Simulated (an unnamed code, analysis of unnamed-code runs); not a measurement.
# Preparing K2TiF6 (P-3m1) as a host crystal, part 3 of 3

Aim: the runs on the perfect crystal K2TiF6 (P-3m1) that a defect calculation needs first.

unnamed code; plane-wave PAW DFT, r2SCAN; relaxation of the host's cell and atoms; PAW set soft_1 (the session's first sound run).

So far: The structure; Host cell relaxation; Primitive cell on a dense mesh; Self-consistent run; Defect free supercell relaxed from its symmetric sites.

### Step 6. Defect free supercell relaxed from displaced atoms

This step: plane-wave PAW DFT, r2SCAN; relaxation of the defect-free supercell from random displacements, a test of the host's stability; PAW set soft_1 (unnamed code).

The input, pristine.rattled/input.yaml:

```yaml
crystal:
  lattice:
    - [8.5530738479, 4.9381194885, 0.0]
    - [-8.5530738479, 4.9381194885, 0.0]
    - [0.0, 0.0, 9.2071261593]
  atoms:
    - { symbol: K, position: [0.0, 0.6666666667, 0.35015226] }
    - { symbol: K, position: [0.3333333333, 0.3333333334, 0.35015226] }
    - { symbol: K, position: [0.6666666667, 0.0, 0.35015226] }
    - { symbol: K, position: [0.0, 0.3333333333, 0.14984774] }
    - { symbol: K, position: [0.3333333333, 0.0, 0.14984774] }
    - { symbol: K, position: [0.6666666667, 0.6666666666, 0.14984774] }
    - { symbol: Ti, position: [0.0, 0.0, 0.0] }
    - { symbol: Ti, position: [0.3333333333, 0.6666666667, 0.0] }
    - { symbol: Ti, position: [0.6666666667, 0.3333333333, 0.0] }
    - { symbol: F, position: [0.1576401922, 0.0, 0.3867069416] }
    - { symbol: F, position: [0.4909735255, 0.6666666667, 0.3867069416] }
    - { symbol: F, position: [0.8243068589, 0.3333333333, 0.3867069416] }
    - { symbol: F, position: [0.0, 0.1576401922, 0.3867069416] }
    - { symbol: F, position: [0.3333333333, 0.8243068589, 0.3867069416] }
    - { symbol: F, position: [0.6666666667, 0.4909735255, 0.3867069416] }
    - { symbol: F, position: [0.1756931411, 0.5090264745, 0.3867069416] }
    - { symbol: F, position: [0.5090264745, 0.1756931411, 0.3867069416] }
    - { symbol: F, position: [0.8423598078, 0.8423598078, 0.3867069416] }
    - { symbol: F, position: [0.1576401922, 0.1576401922, 0.1132930584] }
    - { symbol: F, position: [0.4909735255, 0.8243068589, 0.1132930584] }
    - { symbol: F, position: [0.8243068589, 0.4909735255, 0.1132930584] }
    - { symbol: F, position: [0.1756931411, 0.6666666667, 0.1132930584] }
    - { symbol: F, position: [0.5090264745, 0.3333333333, 0.1132930584] }
    - { symbol: F, position: [0.8423598078, 0.0, 0.1132930584] }
    - { symbol: F, position: [0.0, 0.8423598078, 0.1132930584] }
    - { symbol: F, position: [0.3333333333, 0.5090264745, 0.1132930584] }
    - { symbol: F, position: [0.6666666667, 0.1756931411, 0.1132930584] }
    - { symbol: K, position: [0.0, 0.6666666667, 0.85015226] }
    - { symbol: K, position: [0.3333333333, 0.3333333334, 0.85015226] }
    - { symbol: K, position: [0.6666666667, 0.0, 0.85015226] }
    - { symbol: K, position: [0.0, 0.3333333333, 0.64984774] }
    - { symbol: K, position: [0.3333333333, 0.0, 0.64984774] }
    - { symbol: K, position: [0.6666666667, 0.6666666666, 0.64984774] }
    - { symbol: Ti, position: [0.0, 0.0, 0.5] }
    - { symbol: Ti, position: [0.3333333333, 0.6666666667, 0.5] }
    - { symbol: Ti, position: [0.6666666667, 0.3333333333, 0.5] }
    - { symbol: F, position: [0.1576401922, 0.0, 0.8867069416] }
    - { symbol: F, position: [0.4909735255, 0.6666666667, 0.8867069416] }
    - { symbol: F, position: [0.8243068589, 0.3333333333, 0.8867069416] }
    - { symbol: F, position: [0.0, 0.1576401922, 0.8867069416] }
    - { symbol: F, position: [0.3333333333, 0.8243068589, 0.8867069416] }
    - { symbol: F, position: [0.6666666667, 0.4909735255, 0.8867069416] }
    - { symbol: F, position: [0.1756931411, 0.5090264745, 0.8867069416] }
    - { symbol: F, position: [0.5090264745, 0.1756931411, 0.8867069416] }
    - { symbol: F, position: [0.8423598078, 0.8423598078, 0.8867069416] }
    - { symbol: F, position: [0.1576401922, 0.1576401922, 0.6132930584] }
    - { symbol: F, position: [0.4909735255, 0.8243068589, 0.6132930584] }
    - { symbol: F, position: [0.8243068589, 0.4909735255, 0.6132930584] }
    - { symbol: F, position: [0.1756931411, 0.6666666667, 0.6132930584] }
    - { symbol: F, position: [0.5090264745, 0.3333333333, 0.6132930584] }
    - { symbol: F, position: [0.8423598078, 0.0, 0.6132930584] }
    - { symbol: F, position: [0.0, 0.8423598078, 0.6132930584] }
    - { symbol: F, position: [0.3333333333, 0.5090264745, 0.6132930584] }
    - { symbol: F, position: [0.6666666667, 0.1756931411, 0.6132930584] }
basis:
  ecutwfc: 500
  xc_grid: 2
hamiltonian:
  xc: r2scan
  pseudopotentials: { kind: paw, paw: { folder: soft_1 } }
kpoints:
  mp_grid: { grid: [1, 1, 1] }
scf:
  occupations: { method: fermi_dirac, width: 0.01 }
  max_iter: 80
output:
  forces: true
relax:
  f_tol: 0.01
  max_steps: 120
  random_displacement: { amplitude: 0.08, seed: 8994 }
checkpoint:
  write: "../pristine.rattled.run"
  compress: false
  write_wavefunctions: false
  write_every: 100000
```

Launch:

```console
$ dft run input.yaml --threads 4 --pin off --max-ram 7536MiB --backend cpu --events-out ev --progress --plain --runs-dir out
```

Numbers of over 12 decimals in the logs are rounded to 6 here.

What it wrote:

```text
[...]
Crystal: 54 atoms, lattice volume = 777.746 Å³
Basis set: ecut = 500 eV, 19761 PW (Γ), exchange–correlation on 150×150×144 points (8 copies of the dense FFT grid, shifted against one another)
Bands: 270, of which v1, the nominal top of the filled ones, is band 216 counted from 1 (215 counted from 0)
Symmetry: 1 space group operations
k-points: 1
[...]
SCF iter   1: F=—  HF=-62798.223517 eV  |F-HF|=—  |Δ(HF+E_count)|=         —  Δρ=1.09e-1  dr2=8.92e1  dr2_τ=2.04e0  ethr=3.10e-3  ⟨swp⟩=5.0  Hψ=914  notcnv=0  defer=23
[...]
SCF iter  11: F=-62772.262623 eV  HF=-62772.262624 eV  |F-HF|=1.30e-6  |Δ(HF+E_count)|=   2.68e-6  Δρ=1.98e-5  dr2=2.38e-6  dr2_τ=1.91e-7  ethr=5.79e-10  ⟨swp⟩=4.0  Hψ=735  notcnv=0
SCF 1 converged in 11 iterations: F = -62772.262623 eV  dr2 = 2.38e-6
[...]
relax step   1: F+E_penalty+E_count = -62772.26262297 eV  Δ(F+E_penalty+E_count) = +0.000e0 eV  max|allowed force component| = 3.141e0 eV/Å  Δτ_max = 0.0000 Å  (11 SCF iters, dr2 threshold 2.50e-6 eV, accepted)
[...]
relax step   2: F+E_penalty+E_count = -62773.24131400 eV  Δ(F+E_penalty+E_count) = -9.787e-1 eV  max|allowed force component| = 1.310e0 eV/Å  Δτ_max = 0.1943 Å  (7 SCF iters, dr2 threshold 1.00e-4 eV, accepted)
relax step   3: F+E_penalty+E_count = -62773.63225103 eV  Δ(F+E_penalty+E_count) = -3.909e-1 eV  max|allowed force component| = 2.538e-2 eV/Å  Δτ_max = 0.1437 Å  (7 SCF iters, dr2 threshold 1.00e-4 eV, accepted)
relax step   4: F+E_penalty+E_count = -62773.63227491 eV  Δ(F+E_penalty+E_count) = -2.388e-5 eV  max|allowed force component| = 2.529e-2 eV/Å  Δτ_max = 0.0000 Å  (5 SCF iters, accepted)
SCF iter   1: F=—  HF=-62773.600440 eV  |F-HF|=—  |Δ(HF+E_count)|=         —  Δρ=1.28e-3  dr2=8.35e-3  dr2_τ=1.53e-1  ethr=5.54e-5  ⟨swp⟩=5.0  Hψ=506  notcnv=0  defer=21
[...]
SCF iter   8: F=-62773.634031 eV  HF=-62773.634031 eV  |F-HF|=2.30e-9  |Δ(HF+E_count)|=   6.53e-8  Δρ=1.76e-6  dr2=1.91e-8  dr2_τ=1.72e-9  ethr=2.31e-11  ⟨swp⟩=4.0  Hψ=698  notcnv=0
SCF 5 converged in 8 iterations: F = -62773.634031 eV  dr2 = 1.91e-8
relax step   5: F+E_penalty+E_count = -62773.63403114 eV  Δ(F+E_penalty+E_count) = -1.756e-3 eV  max|allowed force component| = 1.458e-3 eV/Å  Δτ_max = 0.0175 Å  (8 SCF iters, accepted)
[...]
SCF iter   2: F=-62773.634031 eV  HF=-62773.634031 eV  |F-HF|=2.51e-9  |Δ(HF+E_count)|=   3.48e-9  Δρ=9.32e-7  dr2=6.47e-9  dr2_τ=5.78e-10  ethr=4.40e-12  ⟨swp⟩=3.0  Hψ=512  notcnv=0
SCF 6 converged in 2 iterations: F = -62773.634031 eV  dr2 = 6.47e-9
SCF converged after 2 iterations
Free energy (F): -62773.634031 eV
[...]
Internal energy: -62773.634031 eV  (E = F + TS)
E sigma→0 (E₀):  -62773.634031 eV
Fermi energy:    3.881783 eV
[...]
--- Forces (eV/Å), atoms counted from 1 ---
  atom   1  K     -0.00040055    -0.00029077    -0.00106250
  atom   2  K     -0.00020245     0.00018872     0.00057524
  atom   3  K      0.00118628    -0.00031840    -0.00060697
  atom   4  K     -0.00016836     0.00018473     0.00042774
  atom   5  K     -0.00051688    -0.00020570     0.00038337
  atom   6  K      0.00073199     0.00033976     0.00025760
  atom   7  Ti    -0.00020815     0.00013527    -0.00131479
  atom   8  Ti     0.00009617     0.00004368     0.00010705
  atom   9  Ti    -0.00005667    -0.00018065     0.00069146
  atom  10  F     -0.00004791     0.00064667     0.00033342
  atom  11  F      0.00028585    -0.00024138     0.00040952
  atom  12  F      0.00098662    -0.00055276     0.00001533
  atom  13  F      0.00049460    -0.00018213     0.00015266
  atom  14  F      0.00013424    -0.00021413    -0.00042565
  atom  15  F      0.00011407    -0.00033479     0.00018482
  atom  16  F     -0.00010671    -0.00019177    -0.00007987
  atom  17  F      0.00069827    -0.00054204    -0.00024739
  atom  18  F     -0.00036550     0.00038362     0.00014040
  atom  19  F     -0.00084883     0.00051324    -0.00083826
  atom  20  F     -0.00001522     0.00023686     0.00014644
  atom  21  F      0.00056519     0.00025319     0.00044287
  atom  22  F     -0.00033228    -0.00008694    -0.00014949
  atom  23  F     -0.00002283     0.00075999     0.00014628
  atom  24  F     -0.00111186    -0.00016737    -0.00147767
  atom  25  F     -0.00073281     0.00068030    -0.00042517
  atom  26  F     -0.00031571     0.00003241    -0.00012718
  atom  27  F     -0.00030282    -0.00056140     0.00080826
  atom  28  K      0.00076062    -0.00029784     0.00009912
  atom  29  K     -0.00031186     0.00082619    -0.00037740
  atom  30  K     -0.00024151     0.00001810    -0.00034865
  atom  31  K     -0.00008560     0.00017126    -0.00017083
  atom  32  K      0.00063049    -0.00014553    -0.00028860
  atom  33  K      0.00018580    -0.00029533    -0.00033020
  atom  34  Ti     0.00005653     0.00040733     0.00102821
  atom  35  Ti     0.00040285    -0.00035489     0.00004133
  atom  36  Ti     0.00033326    -0.00078263     0.00013539
  atom  37  F     -0.00013734     0.00054737    -0.00070229
  atom  38  F     -0.00026006     0.00021256    -0.00001438
  atom  39  F      0.00021418     0.00004422     0.00022868
  atom  40  F     -0.00030866     0.00053400    -0.00141908
  atom  41  F     -0.00043650     0.00013732     0.00025955
  atom  42  F      0.00031430     0.00030938     0.00028328
  atom  43  F     -0.00024402     0.00046617     0.00000735
  atom  44  F     -0.00028085    -0.00004822     0.00038117
  atom  45  F      0.00038266     0.00001637    -0.00087685
  atom  46  F     -0.00004926    -0.00025065     0.00083099
  atom  47  F     -0.00010228    -0.00006749     0.00027239
  atom  48  F      0.00069949    -0.00063853     0.00112500
  atom  49  F     -0.00053381     0.00023709    -0.00028342
  atom  50  F      0.00021151    -0.00045369     0.00028423
  atom  51  F     -0.00015168    -0.00003114     0.00059445
  atom  52  F      0.00058597    -0.00044290     0.00014471
  atom  53  F     -0.00036961    -0.00080367    -0.00023394
  atom  54  F     -0.00002401    -0.00120108     0.00080878
  max |Σ_I F_I| component: 1.56e-3 eV/Å
--- Relaxed structure (5 steps of the walk, 5 accepted, 0 SCFs on fresh bases) ---
  F+E_penalty+E_count = -62773.63403114 eV   max|allowed force component| = 1.458e-3 eV/Å
  atoms:
    - { symbol: K, position: [-0.000719, 0.665205, 0.349857] }
    - { symbol: K, position: [0.332560, 0.331847, 0.349757] }
    - { symbol: K, position: [0.665880, -0.001376, 0.349868] }
    - { symbol: K, position: [-0.000787, 0.331837, 0.149856] }
    - { symbol: K, position: [0.332630, -0.001527, 0.149868] }
    - { symbol: K, position: [0.665810, 0.665136, 0.149897] }
    - { symbol: Ti, position: [-0.000790, -0.001574, 0.000102] }
    - { symbol: Ti, position: [0.332547, 0.665130, -0.000170] }
    - { symbol: Ti, position: [0.665894, 0.331845, -0.000328] }
    - { symbol: F, position: [0.156863, -0.001480, 0.386617] }
    - { symbol: F, position: [0.490266, 0.665323, 0.386557] }
    - { symbol: F, position: [0.823626, 0.332097, 0.386406] }
    - { symbol: F, position: [-0.000823, 0.156219, 0.386655] }
    - { symbol: F, position: [0.332545, 0.822918, 0.386668] }
    - { symbol: F, position: [0.665826, 0.489594, 0.386438] }
    - { symbol: F, position: [0.174975, 0.507561, 0.386639] }
    - { symbol: F, position: [0.508292, 0.174301, 0.386507] }
    - { symbol: F, position: [0.841561, 0.840831, 0.386715] }
    - { symbol: F, position: [0.156916, 0.156056, 0.113321] }
    - { symbol: F, position: [0.490204, 0.822828, 0.113062] }
    - { symbol: F, position: [0.823492, 0.489536, 0.112921] }
    - { symbol: F, position: [0.174901, 0.665111, 0.113112] }
    - { symbol: F, position: [0.508152, 0.331680, 0.112923] }
    - { symbol: F, position: [0.841606, -0.001607, 0.113441] }
    - { symbol: F, position: [-0.000770, 0.840708, 0.113230] }
    - { symbol: F, position: [0.332581, 0.507478, 0.113084] }
    - { symbol: F, position: [0.666023, 0.174210, 0.112881] }
    - { symbol: K, position: [-0.000777, 0.665235, 0.849779] }
    - { symbol: K, position: [0.332478, 0.331727, 0.849814] }
    - { symbol: K, position: [0.665930, -0.001497, 0.849815] }
    - { symbol: K, position: [-0.000750, 0.331862, 0.649909] }
    - { symbol: K, position: [0.332582, -0.001412, 0.649890] }
    - { symbol: K, position: [0.665916, 0.665255, 0.649939] }
    - { symbol: Ti, position: [-0.000768, -0.001441, 0.499866] }
    - { symbol: Ti, position: [0.332619, 0.665251, 0.499871] }
    - { symbol: Ti, position: [0.665961, 0.332019, 0.499713] }
    - { symbol: F, position: [0.156846, -0.001539, 0.886765] }
    - { symbol: F, position: [0.490217, 0.665144, 0.886595] }
    - { symbol: F, position: [0.823591, 0.331954, 0.886395] }
    - { symbol: F, position: [-0.000838, 0.156114, 0.886915] }
    - { symbol: F, position: [0.332512, 0.822763, 0.886572] }
    - { symbol: F, position: [0.665775, 0.489453, 0.886447] }
    - { symbol: F, position: [0.174882, 0.507431, 0.886613] }
    - { symbol: F, position: [0.508283, 0.174122, 0.886413] }
    - { symbol: F, position: [0.841504, 0.840822, 0.886831] }
    - { symbol: F, position: [0.156938, 0.156280, 0.613073] }
    - { symbol: F, position: [0.490293, 0.822965, 0.613087] }
    - { symbol: F, position: [0.823632, 0.489775, 0.612881] }
    - { symbol: F, position: [0.174935, 0.665170, 0.613149] }
    - { symbol: F, position: [0.508300, 0.331944, 0.613006] }
    - { symbol: F, position: [0.841603, -0.001429, 0.613169] }
    - { symbol: F, position: [-0.000685, 0.841003, 0.613211] }
    - { symbol: F, position: [0.332734, 0.507654, 0.613115] }
    - { symbol: F, position: [0.666118, 0.174411, 0.612917] }
```

Elapsed: 51 s, on 4 threads of Arm Neoverse V1, shared host; peak memory 1.3 GiB.

The steps of the relaxation:

| step | energy less that of the first step (eV) | largest force component (eV/Å) |
| --- | --- | --- |
| 1 | 0.0000 | 3.1408 |
| 2 | -0.9787 | 1.3103 |
| 3 | -1.3696 | 0.0254 |
| 4 | -1.3697 | 0.0253 |
| 5 | -1.3714 | 0.0015 |

The relaxation ends 25 meV an atom lower than the displaced start, with a largest force component of 0.0015 eV/Å.

### Step 7. What came out

| Item | Value |
| --- | --- |
| primitive cell vectors, lengths | 5.702, 5.702, 4.604 Å |
| supercell relaxed in its symmetry less the displaced and relaxed one | 0.000 eV |
| energy an atom at the zone centre alone less that on the dense mesh | 0.001 eV |

In words: Step 2: The cell grew by 0.9 % in volume. Step 2: First to last step the energy falls by 0.003 eV, across changes of basis; the largest move, 0.012 Å, is that of K1 and 1 other atom alike. Step 6: The energy fell by 1.371 eV from the randomly displaced start; the atoms end within 0.005 Å of the sites as typed, once the mean shift is taken out. The displaced cell ends within 0.01 eV of the symmetric one relaxed in its symmetry, so no lower structure shows in this supercell. All at zero temperature.

[Logs are printed without paths, hosts, clocks, repeated set-up lines and the standing remarks that a program may print on its own settings, such as how far it seeks lower states.]

[Hosts, paths, dates, database ids (printed as entryN), source tags and the programs' standing remarks are cut or masked in the printed files.]

[Runs of the host that timed out are not shown.]

[For some hosts the program warned that the k-mesh of the response run may be too coarse for force constants and the static dielectric constant; such warnings are not always shown.]
